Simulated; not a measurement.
# Charge state 0 of V_O (site 1) in B2O3 (Cmc2_1)

One charge state (0) of a vacancy in B2O3 (Cmc2_1), run in a cell of 80 host atoms with 1 O taken out.

Program: an electronic-structure code. Level of theory: plane-wave PAW DFT, PBEsol and r2SCAN; relaxation and single points of a defect supercell. Results are calculated unless marked as measured.

### Step 1. The structure

The cell holds 79 atoms: 32 B and 47 O. Its edges and angles: a = 9.090 Å, b = 9.090 Å, c = 8.269 Å, α = 90.0°, β = 90.0°, γ = 61.2°. It derives from B2O3 (space group Cmc2_1). Nearest the centre at fractional (0.622, 0.378, 0.500): B72 at 1.38 Å, B12 at 1.38 Å, O49 at 2.37 Å, O48 at 2.37 Å, O9 at 2.41 Å, O67 at 2.41 Å, O17 at 2.44 Å, O79 at 2.44 Å.

Known beforehand: the electronic dielectric constant, (3.12, 2.97, 3.02), and the static one, (6.32, 6.24, 6.26), computed on the host (DFPT, PBEsol).

The cell's shortest repeat is 8.3 Å.

### Step 2. Relaxation, PBEsol

Random displacements of about 0.05 Å break the site symmetry at the start, so that the relaxation can reach a distorted minimum if there is one. Forces are taken at one point at (¼, ¼, ¼).

Input file q0.relax/input.yaml:

```yaml
crystal:
  lattice:
    - [7.82613652, -4.62425029, 0.0]
    - [7.82613652, 4.62425029, 0.0]
    - [0.0, 0.0, 8.26881044]
  atoms:
    - { symbol: B, position: [0.00316275, 0.16197423, 0.2838455] }
    - { symbol: B, position: [0.49683725, 0.33802577, 0.0338455] }
    - { symbol: B, position: [0.16197423, 0.00316275, 0.0338455] }
    - { symbol: B, position: [0.33802577, 0.49683725, 0.2838455] }
    - { symbol: O, position: [0.37759302, 0.12240698, 0.25000543] }
    - { symbol: O, position: [0.12240698, 0.37759302, 5.43e-06] }
    - { symbol: O, position: [0.4604434, 0.33015121, 0.20930228] }
    - { symbol: O, position: [0.0395566, 0.16984879, 0.45930228] }
    - { symbol: O, position: [0.33015121, 0.4604434, 0.45930228] }
    - { symbol: O, position: [0.16984879, 0.0395566, 0.20930228] }
    - { symbol: B, position: [0.00316275, 0.16197423, 0.7838455] }
    - { symbol: B, position: [0.49683725, 0.33802577, 0.5338455] }
    - { symbol: B, position: [0.16197423, 0.00316275, 0.5338455] }
    - { symbol: B, position: [0.33802577, 0.49683725, 0.7838455] }
    - { symbol: O, position: [0.37759302, 0.12240698, 0.75000543] }
    - { symbol: O, position: [0.12240698, 0.37759302, 0.50000543] }
    - { symbol: O, position: [0.4604434, 0.33015121, 0.70930228] }
    - { symbol: O, position: [0.0395566, 0.16984879, 0.95930228] }
    - { symbol: O, position: [0.33015121, 0.4604434, 0.95930228] }
    - { symbol: O, position: [0.16984879, 0.0395566, 0.70930228] }
    - { symbol: B, position: [0.00316275, 0.66197423, 0.2838455] }
    - { symbol: B, position: [0.49683725, 0.83802577, 0.0338455] }
    - { symbol: B, position: [0.16197423, 0.50316275, 0.0338455] }
    - { symbol: B, position: [0.33802577, 0.99683725, 0.2838455] }
    - { symbol: O, position: [0.37759302, 0.62240698, 0.25000543] }
    - { symbol: O, position: [0.12240698, 0.87759302, 5.43e-06] }
    - { symbol: O, position: [0.4604434, 0.83015121, 0.20930228] }
    - { symbol: O, position: [0.0395566, 0.66984879, 0.45930228] }
    - { symbol: O, position: [0.33015121, 0.9604434, 0.45930228] }
    - { symbol: O, position: [0.16984879, 0.5395566, 0.20930228] }
    - { symbol: B, position: [0.00316275, 0.66197423, 0.7838455] }
    - { symbol: B, position: [0.49683725, 0.83802577, 0.5338455] }
    - { symbol: B, position: [0.16197423, 0.50316275, 0.5338455] }
    - { symbol: B, position: [0.33802577, 0.99683725, 0.7838455] }
    - { symbol: O, position: [0.37759302, 0.62240698, 0.75000543] }
    - { symbol: O, position: [0.12240698, 0.87759302, 0.50000543] }
    - { symbol: O, position: [0.4604434, 0.83015121, 0.70930228] }
    - { symbol: O, position: [0.0395566, 0.66984879, 0.95930228] }
    - { symbol: O, position: [0.33015121, 0.9604434, 0.95930228] }
    - { symbol: O, position: [0.16984879, 0.5395566, 0.70930228] }
    - { symbol: B, position: [0.50316275, 0.16197423, 0.2838455] }
    - { symbol: B, position: [0.99683725, 0.33802577, 0.0338455] }
    - { symbol: B, position: [0.66197423, 0.00316275, 0.0338455] }
    - { symbol: B, position: [0.83802577, 0.49683725, 0.2838455] }
    - { symbol: O, position: [0.87759302, 0.12240698, 0.25000543] }
    - { symbol: O, position: [0.62240698, 0.37759302, 5.43e-06] }
    - { symbol: O, position: [0.9604434, 0.33015121, 0.20930228] }
    - { symbol: O, position: [0.5395566, 0.16984879, 0.45930228] }
    - { symbol: O, position: [0.83015121, 0.4604434, 0.45930228] }
    - { symbol: O, position: [0.66984879, 0.0395566, 0.20930228] }
    - { symbol: B, position: [0.50316275, 0.16197423, 0.7838455] }
    - { symbol: B, position: [0.99683725, 0.33802577, 0.5338455] }
    - { symbol: B, position: [0.66197423, 0.00316275, 0.5338455] }
    - { symbol: B, position: [0.83802577, 0.49683725, 0.7838455] }
    - { symbol: O, position: [0.87759302, 0.12240698, 0.75000543] }
    - { symbol: O, position: [0.9604434, 0.33015121, 0.70930228] }
    - { symbol: O, position: [0.5395566, 0.16984879, 0.95930228] }
    - { symbol: O, position: [0.83015121, 0.4604434, 0.95930228] }
    - { symbol: O, position: [0.66984879, 0.0395566, 0.70930228] }
    - { symbol: B, position: [0.50316275, 0.66197423, 0.2838455] }
    - { symbol: B, position: [0.99683725, 0.83802577, 0.0338455] }
    - { symbol: B, position: [0.66197423, 0.50316275, 0.0338455] }
    - { symbol: B, position: [0.83802577, 0.99683725, 0.2838455] }
    - { symbol: O, position: [0.87759302, 0.62240698, 0.25000543] }
    - { symbol: O, position: [0.62240698, 0.87759302, 5.43e-06] }
    - { symbol: O, position: [0.9604434, 0.83015121, 0.20930228] }
    - { symbol: O, position: [0.5395566, 0.66984879, 0.45930228] }
    - { symbol: O, position: [0.83015121, 0.9604434, 0.45930228] }
    - { symbol: O, position: [0.66984879, 0.5395566, 0.20930228] }
    - { symbol: B, position: [0.50316275, 0.66197423, 0.7838455] }
    - { symbol: B, position: [0.99683725, 0.83802577, 0.5338455] }
    - { symbol: B, position: [0.66197423, 0.50316275, 0.5338455] }
    - { symbol: B, position: [0.83802577, 0.99683725, 0.7838455] }
    - { symbol: O, position: [0.87759302, 0.62240698, 0.75000543] }
    - { symbol: O, position: [0.62240698, 0.87759302, 0.50000543] }
    - { symbol: O, position: [0.9604434, 0.83015121, 0.70930228] }
    - { symbol: O, position: [0.5395566, 0.66984879, 0.95930228] }
    - { symbol: O, position: [0.83015121, 0.9604434, 0.95930228] }
    - { symbol: O, position: [0.66984879, 0.5395566, 0.70930228] }
  host:
    repeats: [2, 2, 2]
    atoms:
      - { symbol: B, position: [0.0063255, 0.32394845, 0.567691] }
      - { symbol: B, position: [0.9936745, 0.67605155, 0.067691] }
      # ... 8 more atoms of the perfect host
basis:
  ecutwfc: 420
  xc_grid: 2
hamiltonian:
  xc: pbesol
kpoints:
  mp_grid: { grid: [1, 1, 1], shift: [0.25, 0.25, 0.25] }
scf:
  occupations: { method: fixed }
  max_iter: 80
output:
  forces: true
  charged_corrections:
    epsilon: [3.12, 2.97, 3.02]
    static_epsilon: [6.32, 6.24, 6.26]
    defect_position: [0.622559, 0.377441, 0.500093]
relax:
  f_tol: 0.03
  max_steps: 80
  random_displacement: { amplitude: 0.05, seed: 52 }
checkpoint:
  write: "../q0.relax.run"
  compress: false
  write_wavefunctions: true
  write_every: 100000
```

Started as:

```sh
dft run input.yaml --threads 2 --pin off --max-ram 3768MiB --backend cpu --events-out ev --progress --plain --runs-dir out
```

Numbers of over 12 decimals in the logs are rounded to 6 here.

Log:

```text
[... repeated set-up lines and file paths are left out, and long positions are rounded to six places ...]
Engine: dft, aarch64-unknown-linux-gnu
Pseudopotentials: kind: paw
Pseudopotential: B, paw, valence charge 3, recommended cutoff 420 eV (normal), B.paw
Pseudopotential: O, paw, valence charge 6, recommended cutoff 420 eV (normal), O.paw
Functional definition: PBEsol
  exchange = pbesol_x
  correlation = pbesol_c
Crystal: 79 atoms, lattice volume = 598.497 Å³
Basis set: ecut = 420 eV, 11727 PW (Γ), exchange–correlation on 128×128×120 points (8 copies of the dense FFT grid, shifted against one another)
Bands: 268, of which v1, the nominal top of the filled ones, is band 189 counted from 1 (188 counted from 0)
Symmetry: 1 space group operations
k-points: 1
Non-local potential: B, projectors of the file, l = 0: 2, l = 1: 2, l = 2: 1
Non-local potential: O, projectors of the file, l = 0: 2, l = 1: 2, l = 2: 1
PAW form: soft (Blöchl's): semilocal exchange-correlation on the pseudo side does not see the compensation charge
PAW frozen core: B, regenerated for the run's functional, and the local potential with it (the file was generated under x = pbe(κ = 0.804, μ = 0.219515), c = pbe(β = 0.066725))
PAW frozen core: O, regenerated for the run's functional, and the local potential with it (the file was generated under x = pbe(κ = 0.804, μ = 0.219515), c = pbe(β = 0.066725))
PAW one-centre angular grid: B, 110 points (default); XC on 64 Gauss nodes
PAW one-centre angular grid: O, 110 points (default); XC on 64 Gauss nodes
Initial density: superposition of atomic densities (neutral atoms: chi_scale 0, normalization atom), corrected by the library's trained network
Initial wavefunctions: pseudopotential atomic-orbital guess
Functional: x = pbesol(κ = 0.804, μ = 0.123457), c = pbesol(β = 0.046)
SCF iter   1: F=—  HF=-31311.963674 eV  |F-HF|=—  |Δ(HF+E_count)|=         —  Δρ=1.33e-2  dr2=1.75e0  ethr=1.77e-3  ⟨swp⟩=5.0  Hψ=875  notcnv=0  defer=77
preconditioner: auto → Resta (q_TF=auto, 2.527 Å⁻¹)  ε∞=3.4  [insulator: Δε(μ)=4.131 eV  Ē_g=19.174 eV  n_scr=162 (ndim 8)  ℏωp=29.5 eV  f_vac=0.044  ε∞_Penn≈3.4]
SCF iter   2: F=—  HF=-31311.466175 eV  |F-HF|=—  |Δ(HF+E_count)|=   4.97e-1  Δρ=4.71e-3  dr2=3.61e-1  ethr=4.63e-4  ⟨swp⟩=4.0  Hψ=426  notcnv=0  defer=77
SCF iter   3: F=—  HF=-31311.337766 eV  |F-HF|=—  |Δ(HF+E_count)|=   1.28e-1  Δρ=2.06e-3  dr2=4.85e-2  ethr=9.55e-5  ⟨swp⟩=3.0  Hψ=282  notcnv=0  defer=77
SCF iter   4: F=—  HF=-31311.320603 eV  |F-HF|=—  |Δ(HF+E_count)|=   1.72e-2  Δρ=6.64e-4  dr2=2.98e-3  ethr=1.28e-5  ⟨swp⟩=4.0  Hψ=451  notcnv=0  defer=77
SCF iter   5: F=—  HF=-31311.321202 eV  |F-HF|=—  |Δ(HF+E_count)|=   5.99e-4  Δρ=3.05e-4  dr2=4.29e-4  ethr=7.88e-7  ⟨swp⟩=3.0  Hψ=346  notcnv=0  defer=77
SCF iter   6: F=—  HF=-31311.321202 eV  |F-HF|=—  |Δ(HF+E_count)|=   5.36e-7  Δρ=1.15e-4  dr2=6.94e-5  ethr=1.13e-7  ⟨swp⟩=2.0  Hψ=368  notcnv=0  defer=77
SCF iter   7: F=-31311.321223 eV  HF=-31311.321219 eV  |F-HF|=3.56e-6  |Δ(HF+E_count)|=   1.74e-5  Δρ=2.67e-5  dr2=5.19e-6  ethr=5.95e-9  ⟨swp⟩=5.0  Hψ=735  notcnv=0
SCF 1 converged in 7 iterations: F = -31311.321223 eV  dr2 = 5.19e-6
  greatest PAW one-centre occupation: 0.868 electrons in one spin orbital (limit 2), on the O atom at site 35 (counted from 0), in its partial waves of l = 0
relax step   1: F+E_penalty+E_count = -31311.32122288 eV  Δ(F+E_penalty+E_count) = +0.000e0 eV  max|allowed force component| = 4.005e0 eV/Å  Δτ_max = 0.0000 Å  (7 SCF iters, dr2 threshold 2.25e-5 eV, accepted)
[... the SCF cycles and remarks between the steps are left out from here to the last step ...]
relax step   2: F+E_penalty+E_count = -31313.77505712 eV  Δ(F+E_penalty+E_count) = -2.454e0 eV  max|allowed force component| = 1.710e0 eV/Å  Δτ_max = 0.1559 Å  (5 SCF iters, dr2 threshold 1.00e-4 eV, accepted)
relax step   3: F+E_penalty+E_count = -31314.82455080 eV  Δ(F+E_penalty+E_count) = -1.049e0 eV  max|allowed force component| = 5.456e-1 eV/Å  Δτ_max = 0.1752 Å  (6 SCF iters, dr2 threshold 1.00e-4 eV, accepted)
relax step   4: F+E_penalty+E_count = -31314.96359665 eV  Δ(F+E_penalty+E_count) = -1.390e-1 eV  max|allowed force component| = 1.178e-1 eV/Å  Δτ_max = 0.0383 Å  (5 SCF iters, dr2 threshold 3.03e-5 eV, accepted)
SCF iter   1: F=—  HF=-31314.970192 eV  |F-HF|=—  |Δ(HF+E_count)|=         —  Δρ=1.14e-3  dr2=4.01e-3  ethr=1.11e-5  ⟨swp⟩=6.0  Hψ=528  notcnv=0  defer=77
SCF iter   2: F=—  HF=-31314.969253 eV  |F-HF|=—  |Δ(HF+E_count)|=   9.39e-4  Δρ=5.81e-4  dr2=9.57e-4  ethr=1.06e-6  ⟨swp⟩=3.0  Hψ=408  notcnv=0  defer=77
SCF iter   3: F=—  HF=-31314.969037 eV  |F-HF|=—  |Δ(HF+E_count)|=   2.15e-4  Δρ=1.15e-4  dr2=5.01e-5  ethr=2.53e-7  ⟨swp⟩=2.0  Hψ=336  notcnv=0  defer=77
SCF iter   4: F=—  HF=-31314.969561 eV  |F-HF|=—  |Δ(HF+E_count)|=   5.24e-4  Δρ=3.33e-5  dr2=4.97e-6  ethr=1.32e-8  ⟨swp⟩=2.0  Hψ=357  notcnv=0  defer=72
SCF iter   5: F=—  HF=-31314.969561 eV  |F-HF|=—  |Δ(HF+E_count)|=   7.01e-8  Δρ=7.96e-6  dr2=4.32e-7  ethr=1.32e-9  ⟨swp⟩=2.0  Hψ=339  notcnv=0  defer=72
SCF iter   6: F=-31314.969561 eV  HF=-31314.969561 eV  |F-HF|=1.46e-9  |Δ(HF+E_count)|=   1.19e-7  Δρ=3.05e-6  dr2=4.84e-8  ethr=2.65e-11  ⟨swp⟩=4.0  Hψ=785  notcnv=0
SCF 5 converged in 6 iterations: F = -31314.969561 eV  dr2 = 4.84e-8
relax step   5: F+E_penalty+E_count = -31314.96956129 eV  Δ(F+E_penalty+E_count) = -5.965e-3 eV  max|allowed force component| = 2.427e-2 eV/Å  Δτ_max = 0.0090 Å  (6 SCF iters, accepted)
NSCF: frozen V_eff on 1 k-points
the band table was solved once a step of the walk had ended and its energy, with any forces and stress, was formed, with the checks that follow a solve (1358 applications of the Hamiltonian). They found nothing against the state; [...]
SCF converged after 6 iterations
Free energy (F): -31314.969561 eV
Harris-Foulkes:  -31314.969561 eV  (|F-HF|=1.46e-9)
Internal energy: -31314.969561 eV  (E = F + TS)
E sigma→0 (E₀):  -31314.969561 eV
Fermi energy:    6.460169 eV
--- Per-component energies (eV) ---
  E_band       = -913.294632
  E_kinetic    = 9894.445987
  E_local      = -19354.561849  (includes V_loc(G=0)·N_el)
  E_nonlocal   = 2638.249376
  E_hartree    = 6663.366782
  E_xc         = -4433.488819
  E_vxc        = -5597.329874  (∫ρ·V_xc dr)
  E_paw        = -9623.089646  (= ΣΔE_a)
  E_vpaw       = -1820.947767  (= ΣTr[D̂ρ^β])
  E_aug_tail   = 0.121021  (compensation charges beyond the density's cutoff)
  E_ewald      = -17102.141695
  E_core_change = 2.129282  (= ΣΔE_core)
  E_smearing   = -0.000000  (= −TS)
  E_closure    = -0.000000  (closes the sum)
  Σ components = -31314.969561   (vs F -31314.969561, Δ=0.00e0)
--- Forces (eV/Å), atoms counted from 1 ---
  atom   1  B      0.00066628     0.00080235    -0.00528376
  atom   2  B     -0.00005881    -0.00170888    -0.00382325
  [... 1 atom left out ...]
  atom   4  B     -0.00380029     0.01022225    -0.01867583
  [... 4 atoms left out ...]
  atom   9  O      0.01463993    -0.01725753     0.00867769
  [... 2 atoms left out ...]
  atom  12  B     -0.00658360     0.00160110     0.01123257
  [... 4 atoms left out ...]
  atom  17  O      0.01492418     0.00496332    -0.01645168
  [... 30 atoms left out ...]
  atom  48  O      0.02426500     0.00707020     0.01290350
  atom  49  O     -0.01656954     0.01338098     0.00959967
  [... 10 atoms left out ...]
  atom  60  B      0.00413794     0.00562841    -0.01926484
  [... 6 atoms left out ...]
  atom  67  O     -0.01331880    -0.01944098     0.01320398
  [... 4 atoms left out ...]
  atom  72  B      0.01270794     0.00471609     0.00464841
  [... 6 atoms left out ...]
  atom  79  O     -0.01289184    -0.00156561    -0.01788814
  max |Σ_I F_I| component: 1.14e-5 eV/Å
--- Band table (eV) ---
  k-point 0: bands = ["-16.1560", "-15.8766", "-15.5628", "-15.3139", [... 260 left out ...] "19.0600", "19.0778", "19.1366", "19.2063"]
--- Relaxed structure (5 steps of the walk, 5 accepted, 0 SCFs on fresh bases) ---
  F+E_penalty+E_count = -31314.96956129 eV   max|allowed force component| = 2.427e-2 eV/Å
  atoms:
    - { symbol: B, position: [0.007151, 0.158760, 0.283373] }
    - { symbol: B, position: [0.496424, 0.339261, 0.032568] }
    [... 1 atom left out ...]
    - { symbol: B, position: [0.336809, 0.499296, 0.283712] }
    [... 4 atoms left out ...]
    - { symbol: O, position: [0.333990, 0.462231, 0.459391] }
    [... 2 atoms left out ...]
    - { symbol: B, position: [0.509005, 0.359502, 0.536056] }
    [... 4 atoms left out ...]
    - { symbol: O, position: [0.467879, 0.336010, 0.708715] }
    [... 30 atoms left out ...]
    - { symbol: O, position: [0.557630, 0.182107, 0.458292] }
    - { symbol: O, position: [0.818089, 0.442486, 0.458322] }
    [... 10 atoms left out ...]
    - { symbol: B, position: [0.500910, 0.663441, 0.283713] }
    [... 6 atoms left out ...]
    - { symbol: O, position: [0.537960, 0.666218, 0.459390] }
    [... 4 atoms left out ...]
    - { symbol: B, position: [0.640679, 0.491152, 0.536107] }
    [... 6 atoms left out ...]
    - { symbol: O, position: [0.664139, 0.532375, 0.708774] }
```

Run time: 61 s. Hardware: 2 threads of Arm Neoverse V2, shared host; peak memory 1.2 GiB.

Relaxation path:

```tsv
step	energy less that of the first step (eV)	largest force component (eV/Å)
1	0.0000	4.0049
2	-2.4538	1.7103
3	-3.5033	0.5456
4	-3.6424	0.1178
5	-3.6483	0.0243
```

The atoms that moved most (Å, from the sites as typed, ahead of the random displacement, the mean shift of all atoms taken out):

```tsv
atom	dx	dy	dz	length
B72	-0.262	0.048	0.017	0.267
B12	0.262	0.048	0.017	0.267
O49	-0.237	-0.023	-0.009	0.238
O48	0.236	-0.022	-0.010	0.237
O64	-0.060	-0.005	0.099	0.116
O5	0.060	-0.005	0.099	0.116
O17	0.102	-0.003	-0.006	0.103
O79	-0.102	-0.002	-0.006	0.103
```

The largest force component ends at 0.0243 eV/Å, within the tolerance of 0.03 eV/Å. The energy fell by 3.65 eV, counted from the randomly displaced start.

Neighbours of the ideal centre at the end:

```tsv
atom	distance (Å)
B12	1.158
B72	1.161
O48	2.152
O49	2.155
O17	2.368
O79	2.370
O9	2.373
O67	2.375
```

(Part 1 of 3 ends here.)

[Logs are printed without paths, hosts, clocks, repeated set-up lines and the standing remarks that a program may print on its own settings, such as how far it seeks lower states.]

[Hosts, paths, dates, database ids (printed as entryN), source tags and the programs' standing remarks are cut or masked in the printed files.]

[A defect's name tells the site on which it was built; relaxed atoms can leave that site.]

[For some hosts the program warned that the k-mesh of the response run may be too coarse for force constants and the static dielectric constant; such warnings are not shown here.]
